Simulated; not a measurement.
# Collinear magnetic orders of NdPd3, part 2 of 2

Wanted: the moments of NdPd3 and the energy of each order that was tried.

Plane-wave spin-polarised DFT; first run at r²SCAN with U = 3 eV on Nd f; each input names its own settings.

So far. Step 2 (Run 1 (ferro +)): The run ends ferromagnetic, with moments up to 3.05 μB.

In doubt: a part-filled 4f shell, where there is one, can sit in one of many states (steps 3, 4, 5), so energies may not be the lowest and differences between runs may mislead.

**3. Run 2 (antiferro q=(1/2,1/2,1/2) +−) (continued)**

Level of this step: r²SCAN with U = 3 eV on Nd f; plane-wave spin-polarised DFT, collinear, default PAW files, self-consistent single point.

Site moment by atom:

```tsv
atom	site moment (μB)
Nd1	3.05
Nd2	-3.05
Pd3	0.00
Pd4	0.00
Pd5	0.00
Pd6	0.00
Pd7	0.00
Pd8	0.00
```

The run ends antiferromagnetic, with moments up to 3.05 μB, 0.250 meV an atom below the first run in free energy.

**4. Run 3 (antiferro q=(0,1/2,1/2) +−)**

The density is converged from the given moments; the state reached depends on that start.

This order needs a doubled cell of 8 atoms.

This run holds the same structure in another cell (a 8.250 → 4.125 Å, b 5.834 → 8.250 Å, α 60.0 → 45.0°, β 45.0 → 90.0°, γ 45.0 → 90.0°).

File input.yaml:

```yaml
crystal:
  lattice:
    - [4.125, 0.0, 0.0]
    - [0.0, 8.25, 0.0]
    - [0.0, 4.125, 4.125]
  atoms:
    - { symbol: Nd, position: [0.0, 0.0, 0.0], spin: 3.0 }
    - { symbol: Nd, position: [0.0, 0.5, 0.0], spin: -3.0 }
    - { symbol: Pd, position: [0.0, 0.0, 0.5] }
    - { symbol: Pd, position: [0.0, 0.5, 0.5] }
    - { symbol: Pd, position: [0.5, 0.75, 0.5] }
    - { symbol: Pd, position: [0.5, 0.25, 0.5] }
    - { symbol: Pd, position: [0.5, 0.25, 0.0] }
    - { symbol: Pd, position: [0.5, 0.75, 0.0] }
magnetization:
  spin_polarized: true
kpoints:
  mp_grid: { grid: [8, 4, 8] }
hamiltonian:
  xc: r2scan
  hubbard: { sites: [{ species: Nd, l: f, u_eff: 3.0 }] }
scf:
  occupations: { method: fermi_dirac, width: 0.05 }
  lower_state_search: "off"
checkpoint:
  write: ground.run
  compress: false
  write_wavefunctions: false
  write_every: 100000
```

Started as:

```
> dft run input.yaml --threads 2 --pin off --max-ram 5120MiB --backend cpu --events-out ev --progress --plain --runs-dir out
```

Numbers of over 12 decimals in the logs are rounded to 6 here.

The program printed:

```text
[...]
Crystal: 8 atoms, lattice volume = 140.379 Å³
Basis set: ecut = 500 eV, 3563 PW (Γ), exchange–correlation on 128×256×180 points (64 copies of the dense FFT grid, shifted against one another)
Bands: 86, of which v1, the nominal top of the filled ones, is band 68 counted from 1 (67 counted from 0)
Symmetry: 16 space group operations
[...]
k-points: 45 of 256
[...]
Free energy (F): -56608.436315 eV
[...]
Internal energy: -56608.409647 eV  (E = F + TS)
E sigma→0 (E₀):  -56608.422981 eV
Entropy (-TS):   -0.026668 eV (-3.334 meV/atom)
Fermi energy:    18.266437 eV
[...]
Occupation matrices written to <dir>
[key lines of the parts left out:]
SCF converged after 25 iterations
Magnetization: 0.0000 μB (68.0000 up, 68.0000 down)
```

Wall time 1.8 min (2 threads of Arm Neoverse V2, shared host); peak memory 1.6 GiB; 3.5 min of CPU time.

Site moment by atom:

```tsv
atom	site moment (μB)
Nd1	3.05
Nd2	-3.05
Pd3	0.00
Pd4	0.00
Pd5	0.00
Pd6	0.00
Pd7	0.00
Pd8	0.00
```

The run ends antiferromagnetic, with moments up to 3.05 μB, 0.519 meV an atom below the first run in free energy.

**5. Start 4: antiferro q=(0,0,1/2) +−**

The density is converged from the given moments; the state reached depends on that start.

The cell is doubled to 8 atoms to hold this order.

This run holds the same structure in another cell (b 8.250 → 4.125 Å, c 5.834 → 8.250 Å, α 45.0 → 90.0°).

input.yaml, the sections that differ from step 4:

```yaml
crystal:
  lattice:
    - [4.125, 0.0, 0.0]
    - [0.0, 4.125, 0.0]
    - [0.0, 0.0, 8.25]
  atoms:
    - { symbol: Nd, position: [0.0, 0.0, 0.0], spin: 3.0 }
    - { symbol: Nd, position: [0.0, 0.0, 0.5], spin: -3.0 }
    - { symbol: Pd, position: [0.0, 0.5, 0.25] }
    - { symbol: Pd, position: [0.0, 0.5, 0.75] }
    - { symbol: Pd, position: [0.5, 0.0, 0.25] }
    - { symbol: Pd, position: [0.5, 0.0, 0.75] }
    - { symbol: Pd, position: [0.5, 0.5, 0.0] }
    - { symbol: Pd, position: [0.5, 0.5, 0.5] }
kpoints:
  mp_grid: { grid: [8, 8, 4] }
# magnetization, hamiltonian, scf, checkpoint: as in step 4
```

The program printed:

```text
[...]
Crystal: 8 atoms, lattice volume = 140.379 Å³
Basis set: ecut = 500 eV, 3591 PW (Γ), exchange–correlation on 128×128×256 points (64 copies of the dense FFT grid, shifted against one another)
Bands: 86, of which v1, the nominal top of the filled ones, is band 68 counted from 1 (67 counted from 0)
Symmetry: 16 space group operations
[...]
k-points: 45 of 256
[...]
Free energy (F): -56608.434341 eV
[...]
Internal energy: -56608.408062 eV  (E = F + TS)
E sigma→0 (E₀):  -56608.421202 eV
Entropy (-TS):   -0.026279 eV (-3.285 meV/atom)
Fermi energy:    18.268009 eV
[...]
Occupation matrices written to <dir>
[key lines of the parts left out:]
SCF converged after 25 iterations
Magnetization: 0.0000 μB (68.0000 up, 68.0000 down)
```

It took 80 s on 2 threads; peak memory 1.5 GiB.

The run ends antiferromagnetic, with moments up to 3.05 μB, 0.272 meV an atom below the first run in free energy.

**6. The states side by side**

Lowest of the starts tried; no proof of the ground state. Ranking, by row:

```tsv
typed order	final state	order kept	energy over the lowest (meV an atom)	energy (meV a magnetic atom)	largest moment (μB)	net moment (μB a cell)	atoms
antiferro q=(0,1/2,1/2) +-	antiferromagnetic	yes	0	0	3.054	0	8
antiferro q=(0,0,1/2) +-	antiferromagnetic	yes	0.247	0.987	3.052	0	8
antiferro q=(1/2,1/2,1/2) +-	antiferromagnetic	yes	0.268	1.073	3.052	0	8
ferro +	ferromagnetic	yes	0.519	2.074	3.054	3.106	4
```

**7. Results**

| Quantity | Value |
| --- | --- |
| lowest state found | antiferromagnetic (typed antiferro q=(0,1/2,1/2) +−) |
| largest site moment in that state | 3.05 μB |
| net moment a cell in that state | 0 μB |
| next state | antiferromagnetic, 0.987 meV a magnetic atom higher |

In words: Of the runs that finished, the antiferromagnetic state from the start «antiferro q=(0,1/2,1/2) +−» lies lowest, with moments up to 3.05 μB, 0.99 meV a magnetic atom below the next, another antiferromagnetic state. The two lowest states lie so close that the mesh, the functional or spin–orbit coupling could swap them. The moments on Nd change by no more than 1 % between the orders, so they keep their size.

To bear in mind: Only free energies at a smearing of 0.05 eV are compared; with states at the Fermi level the differences shift at zero width. Only the starts of this study were tried, which is no proof of the ground state: further patterns and wavevectors are not in the ranking. The cell is a database entry; whether it is the phase that this substance takes at low temperature was not checked, so the results belong to this structure alone. The program's own search for lower states was off in the run that this rests on. Open f shells have many stationary orbital fillings and no spin–orbit coupling acts here, so the state need not be the lowest and spin-only moments miss the orbital part.

[Logs and program files are shortened in this print: banners, set-up blocks, solver, clock and traceback lines can be left out without a mark of their own.]

[Logs are printed without paths, hosts, clocks, repeated set-up lines and the standing remarks that a program may print on its own settings, such as how far it seeks lower states.]

[Hosts, paths, dates, database ids (printed as entryN), source tags and the programs' standing remarks are cut or masked in the printed files.]

[Where a cell is said to come from a database of computed structures, the database is the Materials Project.]
